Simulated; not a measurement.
# Al2O3 (R-3c): the host for defect calculations, part 2 of 3

Aim: the runs on the perfect crystal Al2O3 (R-3c) that a defect calculation needs first.

Plane-wave PAW DFPT, PBE; dielectric tensors, Born charges and zone-centre modes of the host (the session's first sound run).

So far. Step 2 (Dielectric tensors of the host): The principal values of the electronic dielectric tensor are 3.25, 3.29 and 3.29. The principal values of the static dielectric tensor are 10.18, 10.18 and 12.53.

## (5) Defect free supercell relaxed from its symmetric sites

This cell, the one that will hold the defects, is built from the relaxed host. Its coarser k-points can move the atoms a little, so it is relaxed from the symmetric sites, as the reference for the test of stability.

This step: plane-wave PAW DFT, PBE; relaxation of the defect-free supercell from its symmetric sites.

The input, pristine.symmetric/input.yaml:

```yaml
crystal:
  lattice:
    - [4.8085600693, 2.7762234504, 8.7499145145]
    - [-4.8085600693, 2.7762234504, 8.7499145145]
    - [0.0, -5.5524469008, 8.7499145145]
  atoms:
    - { symbol: Al, position: [0.323937718, 0.323937718, 0.323937718] }
    - { symbol: Al, position: [0.426062282, 0.426062282, 0.426062282] }
    - { symbol: Al, position: [0.073937718, 0.073937718, 0.073937718] }
    - { symbol: Al, position: [0.176062282, 0.176062282, 0.176062282] }
    - { symbol: O, position: [0.2219178014, 0.0280821986, 0.375] }
    - { symbol: O, position: [0.4719178014, 0.125, 0.2780821986] }
    - { symbol: O, position: [0.0280821986, 0.375, 0.2219178014] }
    - { symbol: O, position: [0.375, 0.2219178014, 0.0280821986] }
    - { symbol: O, position: [0.125, 0.2780821986, 0.4719178014] }
    - { symbol: O, position: [0.2780821986, 0.4719178014, 0.125] }
    - { symbol: Al, position: [0.323937718, 0.323937718, 0.823937718] }
    - { symbol: Al, position: [0.426062282, 0.426062282, 0.926062282] }
    - { symbol: Al, position: [0.073937718, 0.073937718, 0.573937718] }
    - { symbol: Al, position: [0.176062282, 0.176062282, 0.676062282] }
    - { symbol: O, position: [0.2219178014, 0.0280821986, 0.875] }
    - { symbol: O, position: [0.4719178014, 0.125, 0.7780821985] }
    - { symbol: O, position: [0.0280821986, 0.375, 0.7219178015] }
    - { symbol: O, position: [0.375, 0.2219178014, 0.5280821986] }
    - { symbol: O, position: [0.125, 0.2780821986, 0.9719178014] }
    - { symbol: O, position: [0.2780821986, 0.4719178014, 0.625] }
    - { symbol: Al, position: [0.323937718, 0.823937718, 0.323937718] }
    - { symbol: Al, position: [0.426062282, 0.926062282, 0.426062282] }
    - { symbol: Al, position: [0.073937718, 0.573937718, 0.073937718] }
    - { symbol: Al, position: [0.176062282, 0.676062282, 0.176062282] }
    - { symbol: O, position: [0.2219178014, 0.5280821986, 0.375] }
    - { symbol: O, position: [0.4719178014, 0.625, 0.2780821986] }
    - { symbol: O, position: [0.0280821986, 0.875, 0.2219178014] }
    - { symbol: O, position: [0.375, 0.7219178015, 0.0280821986] }
    - { symbol: O, position: [0.125, 0.7780821985, 0.4719178014] }
    - { symbol: O, position: [0.2780821986, 0.9719178014, 0.125] }
    - { symbol: Al, position: [0.323937718, 0.823937718, 0.823937718] }
    - { symbol: Al, position: [0.426062282, 0.926062282, 0.926062282] }
    - { symbol: Al, position: [0.073937718, 0.573937718, 0.573937718] }
    - { symbol: Al, position: [0.176062282, 0.676062282, 0.676062282] }
    - { symbol: O, position: [0.2219178014, 0.5280821986, 0.875] }
    - { symbol: O, position: [0.4719178014, 0.625, 0.7780821985] }
    - { symbol: O, position: [0.0280821986, 0.875, 0.7219178015] }
    - { symbol: O, position: [0.375, 0.7219178015, 0.5280821986] }
    - { symbol: O, position: [0.125, 0.7780821985, 0.9719178014] }
    - { symbol: O, position: [0.2780821986, 0.9719178014, 0.625] }
    - { symbol: Al, position: [0.823937718, 0.323937718, 0.323937718] }
    - { symbol: Al, position: [0.926062282, 0.426062282, 0.426062282] }
    - { symbol: Al, position: [0.573937718, 0.073937718, 0.073937718] }
    - { symbol: Al, position: [0.676062282, 0.176062282, 0.176062282] }
    - { symbol: O, position: [0.7219178015, 0.0280821986, 0.375] }
    - { symbol: O, position: [0.9719178014, 0.125, 0.2780821986] }
    - { symbol: O, position: [0.5280821986, 0.375, 0.2219178014] }
    - { symbol: O, position: [0.875, 0.2219178014, 0.0280821986] }
    - { symbol: O, position: [0.625, 0.2780821986, 0.4719178014] }
    - { symbol: O, position: [0.7780821985, 0.4719178014, 0.125] }
    - { symbol: Al, position: [0.823937718, 0.323937718, 0.823937718] }
    - { symbol: Al, position: [0.926062282, 0.426062282, 0.926062282] }
    - { symbol: Al, position: [0.573937718, 0.073937718, 0.573937718] }
    - { symbol: Al, position: [0.676062282, 0.176062282, 0.676062282] }
    - { symbol: O, position: [0.7219178015, 0.0280821986, 0.875] }
    - { symbol: O, position: [0.9719178014, 0.125, 0.7780821985] }
    - { symbol: O, position: [0.5280821986, 0.375, 0.7219178015] }
    - { symbol: O, position: [0.875, 0.2219178014, 0.5280821986] }
    - { symbol: O, position: [0.625, 0.2780821986, 0.9719178014] }
    - { symbol: O, position: [0.7780821985, 0.4719178014, 0.625] }
    - { symbol: Al, position: [0.823937718, 0.823937718, 0.323937718] }
    - { symbol: Al, position: [0.926062282, 0.926062282, 0.426062282] }
    - { symbol: Al, position: [0.573937718, 0.573937718, 0.073937718] }
    - { symbol: Al, position: [0.676062282, 0.676062282, 0.176062282] }
    - { symbol: O, position: [0.7219178015, 0.5280821986, 0.375] }
    - { symbol: O, position: [0.9719178014, 0.625, 0.2780821986] }
    - { symbol: O, position: [0.5280821986, 0.875, 0.2219178014] }
    - { symbol: O, position: [0.875, 0.7219178015, 0.0280821986] }
    - { symbol: O, position: [0.625, 0.7780821985, 0.4719178014] }
    - { symbol: O, position: [0.7780821985, 0.9719178014, 0.125] }
    - { symbol: Al, position: [0.823937718, 0.823937718, 0.823937718] }
    - { symbol: Al, position: [0.926062282, 0.926062282, 0.926062282] }
    - { symbol: Al, position: [0.573937718, 0.573937718, 0.573937718] }
    - { symbol: Al, position: [0.676062282, 0.676062282, 0.676062282] }
    - { symbol: O, position: [0.7219178015, 0.5280821986, 0.875] }
    - { symbol: O, position: [0.9719178014, 0.625, 0.7780821985] }
    - { symbol: O, position: [0.5280821986, 0.875, 0.7219178015] }
    - { symbol: O, position: [0.875, 0.7219178015, 0.5280821986] }
    - { symbol: O, position: [0.625, 0.7780821985, 0.9719178014] }
    - { symbol: O, position: [0.7780821985, 0.9719178014, 0.625] }
basis:
  ecutwfc: 420
  xc_grid: 2
hamiltonian:
  xc: pbe
kpoints:
  mp_grid: { grid: [1, 1, 1] }
scf:
  occupations: { method: fermi_dirac, width: 0.01 }
  max_iter: 80
output:
  forces: true
relax:
  f_tol: 0.01
  max_steps: 60
  escape_saddle: false
checkpoint:
  write: "../pristine.symmetric.run"
  compress: false
  write_wavefunctions: false
  write_every: 100000
```

Command:

```console
dft run input.yaml --threads 4 --pin off --max-ram 7536MiB --backend cpu --events-out ev --progress --plain --runs-dir out
```

Numbers of over 12 decimals in the logs are rounded to 6 here.

The log of the run:

```text
[...]
Crystal: 80 atoms, lattice volume = 700.849 Å³
Basis set: ecut = 420 eV, 13757 PW (Γ), exchange–correlation on 144×144×144 points (8 copies of the dense FFT grid, shifted against one another)
Bands: 272, of which v1, the nominal top of the filled ones, is band 192 counted from 1 (191 counted from 0)
Symmetry: 96 space group operations
[...]
k-points: 1
[...]
SCF iter   1: F=—  HF=-44556.415830 eV  |F-HF|=—  |Δ(HF+E_count)|=         —  Δρ=1.63e-3  dr2=8.19e-3  ethr=1.77e-3  ⟨swp⟩=6.0  Hψ=1190  notcnv=0  defer=38
[...]
SCF iter   6: F=-44556.432253 eV  HF=-44556.432252 eV  |F-HF|=1.92e-8  |Δ(HF+E_count)|=   8.84e-7  Δρ=2.27e-6  dr2=2.24e-8  ethr=1.71e-10  ⟨swp⟩=2.0  Hψ=664  notcnv=0
SCF 1 converged in 6 iterations: F = -44556.432253 eV  dr2 = 2.24e-8
[...]
relax step   1: F+E_penalty+E_count = -44556.43225251 eV  Δ(F+E_penalty+E_count) = +0.000e0 eV  max|allowed force component| = 3.418e-2 eV/Å  Δτ_max = 0.0000 Å  (6 SCF iters, dr2 threshold 2.50e-6 eV, accepted)
[... the SCF cycles and remarks between the steps are left out from here to the last step ...]
relax step   2: F+E_penalty+E_count = -44556.43311981 eV  Δ(F+E_penalty+E_count) = -8.673e-4 eV  max|allowed force component| = 1.924e-2 eV/Å  Δτ_max = 0.0009 Å  (5 SCF iters, accepted)
relax step   3: F+E_penalty+E_count = -44556.43349373 eV  Δ(F+E_penalty+E_count) = -3.739e-4 eV  max|allowed force component| = 1.257e-2 eV/Å  Δτ_max = 0.0005 Å  (3 SCF iters, accepted)
SCF iter   1: F=—  HF=-44556.432793 eV  |F-HF|=—  |Δ(HF+E_count)|=         —  Δρ=7.03e-5  dr2=4.01e-5  ethr=3.02e-7  ⟨swp⟩=2.0  Hψ=516  notcnv=0  defer=76
[...]
SCF iter   4: F=-44556.433659 eV  HF=-44556.433659 eV  |F-HF|=1.24e-8  |Δ(HF+E_count)|=   5.57e-8  Δρ=2.10e-6  dr2=1.77e-8  ethr=2.60e-11  ⟨swp⟩=4.0  Hψ=785  notcnv=0
SCF 4 converged in 4 iterations: F = -44556.433659 eV  dr2 = 1.77e-8
relax step   4: F+E_penalty+E_count = -44556.43365914 eV  Δ(F+E_penalty+E_count) = -1.654e-4 eV  max|allowed force component| = 2.182e-4 eV/Å  Δτ_max = 0.0008 Å  (4 SCF iters, accepted)
SCF converged after 4 iterations
Free energy (F): -44556.433659 eV
[...]
Internal energy: -44556.433659 eV  (E = F + TS)
E sigma→0 (E₀):  -44556.433659 eV
Fermi energy:    10.293860 eV
[...]
--- Forces (eV/Å), atoms counted from 1 ---
  atom   1  Al     0.00000000    -0.00000000    -0.00010883
  atom   2  Al    -0.00000000     0.00000000     0.00010883
  atom   3  Al     0.00000000    -0.00000000    -0.00010883
  atom   4  Al     0.00000000     0.00000000     0.00010883
  atom   5  O      0.00021825     0.00000000    -0.00000000
  atom   6  O      0.00010912     0.00018901    -0.00000000
  atom   7  O     -0.00010912    -0.00018901     0.00000000
  atom   8  O     -0.00010912     0.00018901    -0.00000000
  atom   9  O      0.00010912    -0.00018901     0.00000000
  atom  10  O     -0.00021825     0.00000000    -0.00000000
  atom  11  Al    -0.00000000    -0.00000000    -0.00010883
  atom  12  Al    -0.00000000     0.00000000     0.00010883
  atom  13  Al     0.00000000    -0.00000000    -0.00010883
  atom  14  Al    -0.00000000     0.00000000     0.00010883
  atom  15  O      0.00021825     0.00000000     0.00000000
  atom  16  O      0.00010912     0.00018901    -0.00000000
  atom  17  O     -0.00010912    -0.00018901     0.00000000
  atom  18  O     -0.00010912     0.00018901    -0.00000000
  atom  19  O      0.00010912    -0.00018901     0.00000000
  atom  20  O     -0.00021825     0.00000000    -0.00000000
  atom  21  Al    -0.00000000    -0.00000000    -0.00010883
  atom  22  Al    -0.00000000     0.00000000     0.00010883
  atom  23  Al    -0.00000000    -0.00000000    -0.00010883
  atom  24  Al    -0.00000000     0.00000000     0.00010883
  atom  25  O      0.00021825    -0.00000000     0.00000000
  atom  26  O      0.00010912     0.00018901    -0.00000000
  atom  27  O     -0.00010912    -0.00018901     0.00000000
  atom  28  O     -0.00010912     0.00018901    -0.00000000
  atom  29  O      0.00010912    -0.00018901     0.00000000
  atom  30  O     -0.00021825     0.00000000     0.00000000
  atom  31  Al    -0.00000000    -0.00000000    -0.00010883
  atom  32  Al    -0.00000000     0.00000000     0.00010883
  atom  33  Al     0.00000000    -0.00000000    -0.00010883
  atom  34  Al     0.00000000     0.00000000     0.00010883
  atom  35  O      0.00021825     0.00000000     0.00000000
  atom  36  O      0.00010912     0.00018901    -0.00000000
  atom  37  O     -0.00010912    -0.00018901     0.00000000
  atom  38  O     -0.00010912     0.00018901    -0.00000000
  atom  39  O      0.00010912    -0.00018901     0.00000000
  atom  40  O     -0.00021825     0.00000000    -0.00000000
[...]
atom  69  O      0.00010912    -0.00018901     0.00000000
  atom  70  O     -0.00021825     0.00000000    -0.00000000
  atom  71  Al    -0.00000000    -0.00000000    -0.00010883
  atom  72  Al    -0.00000000     0.00000000     0.00010883
  atom  73  Al    -0.00000000    -0.00000000    -0.00010883
  atom  74  Al     0.00000000     0.00000000     0.00010883
  atom  75  O      0.00021825     0.00000000    -0.00000000
  atom  76  O      0.00010912     0.00018901    -0.00000000
  atom  77  O     -0.00010912    -0.00018901     0.00000000
  atom  78  O     -0.00010912     0.00018901    -0.00000000
  atom  79  O      0.00010912    -0.00018901     0.00000000
  atom  80  O     -0.00021825     0.00000000    -0.00000000
  max |Σ_I F_I| component: 1.41e-18 eV/Å
--- Relaxed structure (4 steps of the walk, 4 accepted, 0 SCFs on fresh bases) ---
  F+E_penalty+E_count = -44556.43365914 eV   max|allowed force component| = 2.182e-4 eV/Å
  atoms:
    - { symbol: Al, position: [0.323911, 0.323911, 0.323911] }
    - { symbol: Al, position: [0.426089, 0.426089, 0.426089] }
    - { symbol: Al, position: [0.073911, 0.073911, 0.073911] }
    - { symbol: Al, position: [0.176089, 0.176089, 0.176089] }
    - { symbol: O, position: [0.221760, 0.028240, 0.375000] }
    - { symbol: O, position: [0.471760, 0.125000, 0.278240] }
    - { symbol: O, position: [0.028240, 0.375, 0.221760] }
    - { symbol: O, position: [0.375, 0.221760, 0.028240] }
    - { symbol: O, position: [0.125, 0.278240, 0.471760] }
    - { symbol: O, position: [0.278240, 0.471760, 0.125000] }
    - { symbol: Al, position: [0.323911, 0.323911, 0.823911] }
    - { symbol: Al, position: [0.426089, 0.426089, 0.926089] }
    - { symbol: Al, position: [0.073911, 0.073911, 0.573911] }
    - { symbol: Al, position: [0.176089, 0.176089, 0.676089] }
    - { symbol: O, position: [0.221760, 0.028240, 0.875000] }
    - { symbol: O, position: [0.471760, 0.125, 0.778240] }
    - { symbol: O, position: [0.028240, 0.375000, 0.721760] }
    - { symbol: O, position: [0.375, 0.221760, 0.528240] }
    - { symbol: O, position: [0.125000, 0.278240, 0.971760] }
    - { symbol: O, position: [0.278240, 0.471760, 0.625000] }
    - { symbol: Al, position: [0.323911, 0.823911, 0.323911] }
    - { symbol: Al, position: [0.426089, 0.926089, 0.426089] }
    - { symbol: Al, position: [0.073911, 0.573911, 0.073911] }
    - { symbol: Al, position: [0.176089, 0.676089, 0.176089] }
    - { symbol: O, position: [0.221760, 0.528240, 0.375] }
    - { symbol: O, position: [0.471760, 0.625, 0.278240] }
    - { symbol: O, position: [0.028240, 0.875000, 0.221760] }
    - { symbol: O, position: [0.375000, 0.721760, 0.028240] }
    - { symbol: O, position: [0.125, 0.778240, 0.471760] }
    - { symbol: O, position: [0.278240, 0.971760, 0.125] }
    - { symbol: Al, position: [0.323911, 0.823911, 0.823911] }
    - { symbol: Al, position: [0.426089, 0.926089, 0.926089] }
    - { symbol: Al, position: [0.073911, 0.573911, 0.573911] }
    - { symbol: Al, position: [0.176089, 0.676089, 0.676089] }
    - { symbol: O, position: [0.221760, 0.528240, 0.875] }
    - { symbol: O, position: [0.471760, 0.625000, 0.778240] }
    - { symbol: O, position: [0.028240, 0.875000, 0.721760] }
    - { symbol: O, position: [0.375, 0.721760, 0.528240] }
    - { symbol: O, position: [0.125, 0.778240, 0.971760] }
    - { symbol: O, position: [0.278240, 0.971760, 0.625] }
    - { symbol: Al, position: [0.823911, 0.323911, 0.323911] }
    - { symbol: Al, position: [0.926089, 0.426089, 0.426089] }
    - { symbol: Al, position: [0.573911, 0.073911, 0.073911] }
    - { symbol: Al, position: [0.676089, 0.176089, 0.176089] }
    - { symbol: O, position: [0.721760, 0.028240, 0.375000] }
    - { symbol: O, position: [0.971760, 0.125, 0.278240] }
    - { symbol: O, position: [0.528240, 0.375000, 0.221760] }
    - { symbol: O, position: [0.875000, 0.221760, 0.028240] }
    - { symbol: O, position: [0.625, 0.278240, 0.471760] }
    - { symbol: O, position: [0.778240, 0.471760, 0.125000] }
    - { symbol: Al, position: [0.823911, 0.323911, 0.823911] }
    - { symbol: Al, position: [0.926089, 0.426089, 0.926089] }
    - { symbol: Al, position: [0.573911, 0.073911, 0.573911] }
    - { symbol: Al, position: [0.676089, 0.176089, 0.676089] }
    - { symbol: O, position: [0.721760, 0.028240, 0.875000] }
    - { symbol: O, position: [0.971760, 0.125000, 0.778240] }
    - { symbol: O, position: [0.528240, 0.375, 0.721760] }
    - { symbol: O, position: [0.875, 0.221760, 0.528240] }
    - { symbol: O, position: [0.625, 0.278240, 0.971760] }
    - { symbol: O, position: [0.778240, 0.471760, 0.625] }
    - { symbol: Al, position: [0.823911, 0.823911, 0.323911] }
    - { symbol: Al, position: [0.926089, 0.926089, 0.426089] }
    - { symbol: Al, position: [0.573911, 0.573911, 0.073911] }
    - { symbol: Al, position: [0.676089, 0.676089, 0.176089] }
    - { symbol: O, position: [0.721760, 0.528240, 0.375] }
    - { symbol: O, position: [0.971760, 0.625000, 0.278240] }
    - { symbol: O, position: [0.528240, 0.875000, 0.221760] }
    - { symbol: O, position: [0.875000, 0.721760, 0.028240] }
    - { symbol: O, position: [0.625000, 0.778240, 0.471760] }
    - { symbol: O, position: [0.778240, 0.971760, 0.125000] }
    - { symbol: Al, position: [0.823911, 0.823911, 0.823911] }
    - { symbol: Al, position: [0.926089, 0.926089, 0.926089] }
    - { symbol: Al, position: [0.573911, 0.573911, 0.573911] }
    - { symbol: Al, position: [0.676089, 0.676089, 0.676089] }
    - { symbol: O, position: [0.721760, 0.528240, 0.875000] }
    - { symbol: O, position: [0.971760, 0.625, 0.778240] }
    - { symbol: O, position: [0.528240, 0.875000, 0.721760] }
    - { symbol: O, position: [0.875000, 0.721760, 0.528240] }
    - { symbol: O, position: [0.625, 0.778240, 0.971760] }
    - { symbol: O, position: [0.778240, 0.971760, 0.625000] }
```

Run time: 4.2 s. Hardware: 4 threads of AMD EPYC 9R45, shared host; peak memory 0.99 GiB; 15 s of CPU time.

Hardly anything moved in the relaxation; the energy changed by under 0.2 meV an atom.

(Continued in part 3 of 3.)

[Logs are printed without paths, hosts, clocks, repeated set-up lines and the standing remarks that a program may print on its own settings, such as how far it seeks lower states.]

[Hosts, paths, dates, database ids (printed as entryN), source tags and the programs' standing remarks are cut or masked in the printed files.]

[Runs of the host that timed out are not shown.]

[For some hosts the program warned that the k-mesh of the response run may be too coarse for force constants and the static dielectric constant; such warnings are not always shown.]
